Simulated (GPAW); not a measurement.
# BaO2 (I4/mmm): changed settings of a GW run in GPAW, part 2 of 2

A base run on BaO2 (I4/mmm), then changed inputs.

GPAW 26.7.0; LDA and many-body steps on it, plane waves. Known limits of the many-body steps: not at the basis limit; no spin-orbit coupling.

So far. Step 2 (Base): The gap on the mesh goes from 1.97 eV to 3.77 eV, a correction of +1.79 eV. Step 3 (Fit frequency of the plasmon pole): Against G0W0 in GPAW (4×4×4 mesh, 111 bands, screening to 100 eV, Godby-Needs plasmon pole), the gap moves by +0.002 eV.

## 5. Low response cutoff

Level of this step: G0W0 on LDA, plane waves, PAW (GPAW).

The input, run.py:

```python
import json
import numpy as np
from gpaw.mpi import world
from gpaw.response.g0w0 import G0W0

gw = G0W0('full.gpw',
    filename='gw',
    kpts=[0, 12],
    bands=(9, 13),
    ecut=20,
    nbands=111,
    integrate_gamma='WS',
    ppa=True)
gw.calculate()
res = {mode: {k: v for k, v in r.items() if k != 'sigma_eskwn'}
       for mode, r in gw.all_results.items()}

if world.rank == 0:
    with open('result.json', 'w') as f:
        json.dump(res, f, default=lambda x: x.tolist())
```

Started as:

```console
$ mpirun -n 4 gpaw python run.py
```

Numbers of over 12 decimals in the logs are rounded to 6 here.

What it wrote:

```text
Using integrator: PointIntegrator
FrequencyGridDescriptor(from 0.000+0.000j to 0.000+27.211j eV, 2 points)
Nonperiodic BCs:  [False False False]
Using integrator: PointIntegrator
FrequencyGridDescriptor(from 0.000+0.000j to 0.000+27.211j eV, 2 points)
Nonperiodic BCs:  [False False False]
  ___  _ _ _
 |   || | | |
 | | || | | |
 |__ ||_____|
 |___|

BZ k-points: Symmetries present (total): 16

  [... matrices ...]
64 k-points: 4 x 4 x 4 Monkhorst-Pack grid + [1/8,1/8,1/8]
13 k-points in the irreducible part of the Brillouin zone
       k-points in crystal coordinates                weights
   0:     0.00000000    0.00000000    0.00000000          1/64
   1:     0.25000000   -0.25000000    0.00000000          4/64
   2:     0.25000000   -0.25000000    0.25000000          4/64
[...]
9:     0.50000000    0.25000000    0.50000000          8/64
          ...
  12:     0.50000000    0.50000000    0.50000000          1/64

Distributing spins, k-points and bands (1 x 2 x 4) over 4 processes
Number of blocks: 1

Quasi particle states:
k-points (IBZ indices): [0, 12]
Band range: (9, 13)
  [... matrices ...]
Computational parameters:
Plane wave cut-off: 20 eV
Number of bands: 111
Coulomb cutoff: None
Broadening: 0.1 eV

fxc modes: GW
Kernel: RPA
Using Godby-Needs plasmon-pole approximation:
  Fitting energy: i*E0, E0 = 1.000 Hartree
Summing all q:

Calculating screened Coulomb potential
No Coulomb truncation
FrequencyGridDescriptor(from 0.000+0.000j to 0.000+27.211j eV, 2 points)
Removing empty qpoint cache files...

Calculating chi0 body with:
    Ground state adapter containing:
    Number of spins: 1
    Number of kpoints: 64
    Number of irreducible kpoints: 13
    Number of completely occupied states: 11
    Number of partially occupied states: 11
[...]
q_c: [0.0, 0.0, 0.0]
    Number of frequency points: 2
    Planewave cutoff: 20.0
    Number of bands: 111
    Number of planewaves: 11
    Broadening (eta): 1e-06
    comm.size: 4
    kncomm.size: 4
    blockcomm.size: 1

    Memory estimate of potentially large arrays:
        chi0_wGG: 0.00369263 M / cpu
Integrating chi0 body.

Symmetries of q_c:
    Direct symmetries (Uq -> q): 16
    Indirect symmetries (TUq -> q): 0
In total 16 allowed symmetries.

  [... matrices ...]
13 groups of equivalent kpoints. 79.6875% reduction.

Integral kind: response function
Integrating chi0 head and wings.

Symmetries of q_c:
    Direct symmetries (Uq -> q): 16
    Indirect symmetries (TUq -> q): 0
In total 16 allowed symmetries.

  [... matrices ...]
13 groups of equivalent kpoints. 79.6875% reduction.

Integral kind: response function wings

Calculating chi0 body with:
    Ground state adapter containing:
    Number of spins: 1
    Number of kpoints: 64
    Number of irreducible kpoints: 13
    Number of completely occupied states: 11
    Number of partially occupied states: 11
    Occupied states memory: 2.622604 M / cpu

[... the further q-points ...]

Results:
f:      Occupation numbers
eps:     KS-eigenvalues [eV]
vxc:     KS vxc [eV]
exx:     Exact exchange [eV]
sigma:   Self-energies [eV]
dsigma:  Self-energy derivatives
Z:       Renormalization factors
qp:      QP-energies [eV]

k-point 0 (0): (0.000, 0.000, 0.000)                GW
band       f     eps     vxc     exx   sigma  dsigma       Z      qp
                                                                   GW
   9   1.000   5.705 -18.693 -24.187   3.960  -0.220   0.819   4.447
  10   1.000   5.705 -18.693 -24.187   3.960  -0.220   0.819   4.447
  11   0.000  10.081 -11.282  -5.851  -3.769  -0.157   0.864  11.518
[...]
k-point 1 (12): (0.500, 0.500, 0.500)                GW
band       f     eps     vxc     exx   sigma  dsigma       Z      qp
                                                                   GW
[...]
11   0.000   8.887 -10.454  -5.375  -3.682  -0.156   0.865  10.097
  12   0.000  11.186 -21.207 -13.602  -4.003  -0.213   0.824  14.155
```

It took 36 s on 4 MPI ranks of Arm Neoverse V1, shared host; peak memory 1.2 GiB.

Numbers from this step:

```
G0W0 gap on the points computed              : 4.400 eV
least direct G0W0 gap on the computed points : 4.400 eV
Z at the valence top                         : 0.8242
Z at the conduction bottom                   : 0.8654
starting gap on the mesh                     : 1.972 eV
k of the valence top                         : 0.5, 0.5, 0.5
k of the conduction bottom                   : 0.5, 0.5, 0.5
```

## 6. Response cutoff of 2 eV

Edit run.py of step 5 so:

```diff
@@ -9,4 +9,4 @@
     bands=(9, 13),
-    ecut=20,
-    nbands=111,
+    ecut=2,
+    nbands=31,
     integrate_gamma='WS',
```

Started as:

```console
$ mpirun -n 4 gpaw python run.py
```

What it wrote:

```text
Using integrator: PointIntegrator
FrequencyGridDescriptor(from 0.000+0.000j to 0.000+27.211j eV, 2 points)
Nonperiodic BCs:  [False False False]
Using integrator: PointIntegrator
FrequencyGridDescriptor(from 0.000+0.000j to 0.000+27.211j eV, 2 points)
Nonperiodic BCs:  [False False False]
  ___  _ _ _
 |   || | | |
 | | || | | |
 |__ ||_____|
 |___|

BZ k-points: Symmetries present (total): 16

  [... matrices ...]
64 k-points: 4 x 4 x 4 Monkhorst-Pack grid + [1/8,1/8,1/8]
13 k-points in the irreducible part of the Brillouin zone
       k-points in crystal coordinates                weights
   0:     0.00000000    0.00000000    0.00000000          1/64
   1:     0.25000000   -0.25000000    0.00000000          4/64
   2:     0.25000000   -0.25000000    0.25000000          4/64
[...]
9:     0.50000000    0.25000000    0.50000000          8/64
          ...
  12:     0.50000000    0.50000000    0.50000000          1/64

Distributing spins, k-points and bands (1 x 2 x 4) over 4 processes
Number of blocks: 1

Quasi particle states:
k-points (IBZ indices): [0, 12]
Band range: (9, 13)
  [... matrices ...]
Computational parameters:
Plane wave cut-off: 2 eV
Number of bands: 31
Coulomb cutoff: None
Broadening: 0.1 eV

fxc modes: GW
Kernel: RPA
Using Godby-Needs plasmon-pole approximation:
  Fitting energy: i*E0, E0 = 1.000 Hartree
Summing all q:

Calculating screened Coulomb potential
No Coulomb truncation
FrequencyGridDescriptor(from 0.000+0.000j to 0.000+27.211j eV, 2 points)
Removing empty qpoint cache files...

Calculating chi0 body with:
    Ground state adapter containing:
    Number of spins: 1
    Number of kpoints: 64
    Number of irreducible kpoints: 13
    Number of completely occupied states: 11
    Number of partially occupied states: 11
    Occupied states memory: 2.622604 M / cpu

    Linear response parametrization:
    q_c: [0.0, 0.0, 0.0]
    Number of frequency points: 2
    Planewave cutoff: 2.0
    Number of bands: 31
    Number of planewaves: 1
    Broadening (eta): 1e-06
    comm.size: 4
    kncomm.size: 4
    blockcomm.size: 1

    Memory estimate of potentially large arrays:
        chi0_wGG: 3.0517578125e-05 M / cpu
Integrating chi0 body.

Symmetries of q_c:
    Direct symmetries (Uq -> q): 16
    Indirect symmetries (TUq -> q): 0
In total 16 allowed symmetries.

  [... matrices ...]
13 groups of equivalent kpoints. 79.6875% reduction.

Integral kind: response function
Integrating chi0 head and wings.

Symmetries of q_c:
    Direct symmetries (Uq -> q): 16
    Indirect symmetries (TUq -> q): 0
In total 16 allowed symmetries.

  [... matrices ...]
13 groups of equivalent kpoints. 79.6875% reduction.

Integral kind: response function wings

Calculating chi0 body with:
    Ground state adapter containing:
    Number of spins: 1
    Number of kpoints: 64
    Number of irreducible kpoints: 13
    Number of completely occupied states: 11
    Number of partially occupied states: 11
    Occupied states memory: 2.622604 M / cpu

    Linear response parametrization:
    q_c: [0.25, -0.25, 0.0]
    Number of frequency points: 2
    Planewave cutoff: 2.0
    Number of bands: 31
    Number of planewaves: 1
    Broadening (eta): 1e-06
    comm.size: 4
    kncomm.size: 4
    blockcomm.size: 1

    Memory estimate of potentially large arrays:
        chi0_wGG: 3.0517578125e-05 M / cpu
Integrating chi0 body.

Symmetries of q_c:
    Direct symmetries (Uq -> q): 4
    Indirect symmetries (TUq -> q): 0
In total 4 allowed symmetries.

  [... matrices ...]
26 groups of equivalent kpoints. 59.375% reduction.

Integral kind: response function

[... 1 further calls ...]

--- the script ended with ---
ValueError: zero-size array to reduction operation maximum which has no identity
```

Wall time 14 s (4 MPI ranks); peak memory 1 GiB.

The run stopped with an error after 14 s.

The program's words: ValueError: zero-size array to reduction operation maximum which has no identity

The fault put into this input: response cutoff of 2 eV.

## 7. Point off the mesh

Edit run.py of step 6 so:

```diff
@@ -7,6 +7,6 @@
     filename='gw',
-    kpts=[0, 12],
+    kpts=[[0.137, 0.291, 0]],
     bands=(9, 13),
-    ecut=2,
-    nbands=31,
+    ecut=100,
+    nbands=111,
     integrate_gamma='WS',
```

Started as:

```console
$ mpirun -n 4 gpaw python run.py
```

What it wrote:

```text

--- the script ended with ---
ValueError: Could not find k-point: [0.137, 0.291, 0]
```

It took 12 s on 4 MPI ranks; peak memory 0.56 GiB.

The run stopped with an error after 12 s.

The program's words: ValueError: Could not find k-point: [0.137, 0.291, 0]

The fault put into this input: point off the mesh.

## 8. The runs together

Times are wall times on 4 MPI ranks of Arm Neoverse V1, shared host, good to a factor of about two.

```csv
run,mesh,bands,screening cutoff (eV),DFT gap (eV),gap on the mesh (eV),direct (eV),time
base,4×4×4,111,100,1.972,3.765,3.765,43 s
fit frequency of the plasmon pole,4×4×4,111,100,1.972,3.767,3.767,42 s
fewer bands,4×4×4,21,100,1.972,4.277,4.277,12 s
low response cutoff,4×4×4,111,20,1.972,4.400,4.400,36 s
```

## 9. What came out

| Item | Value |
| --- | --- |
| base | 3.765 eV |
| fit frequency of the plasmon pole | 3.767 eV |
| fewer bands | 4.277 eV |
| low response cutoff | 4.400 eV |
| known limits | not at the basis limit; no spin-orbit coupling |

What this shows: Fit frequency of the plasmon pole: +0.002 eV against base (keys changed: E0). Fewer bands: +0.511 eV against base (keys changed: nbands). Low response cutoff: +0.635 eV against base (keys changed: ecut_chi). Bands and cutoff are finite, so the gap is not at the basis limit. The miss can reach some tenths of an eV and take either sign; the mesh is an error of its own. These stock PAW sets were not made for GW. In the G0W0 runs levels were corrected at 2 k points alone, so a gap called «on the mesh» is the least over those, and an edge elsewhere would be missed. The many-body steps are scalar-relativistic: spin-orbit coupling is not in them.

[Paths, hosts, dates, memory and timing lines, banners, echoed tables and standing remarks are left out of the program output.]

[Logs are printed without paths, hosts, clocks, repeated set-up lines and the standing remarks that a program may print on its own settings, such as how far it seeks lower states.]

[Runs of the session that timed out or met a known fault of the program may be left out.]

[Hosts, paths, dates, database ids (printed as entryN), source tags and the programs' standing remarks are cut or masked in the printed files.]
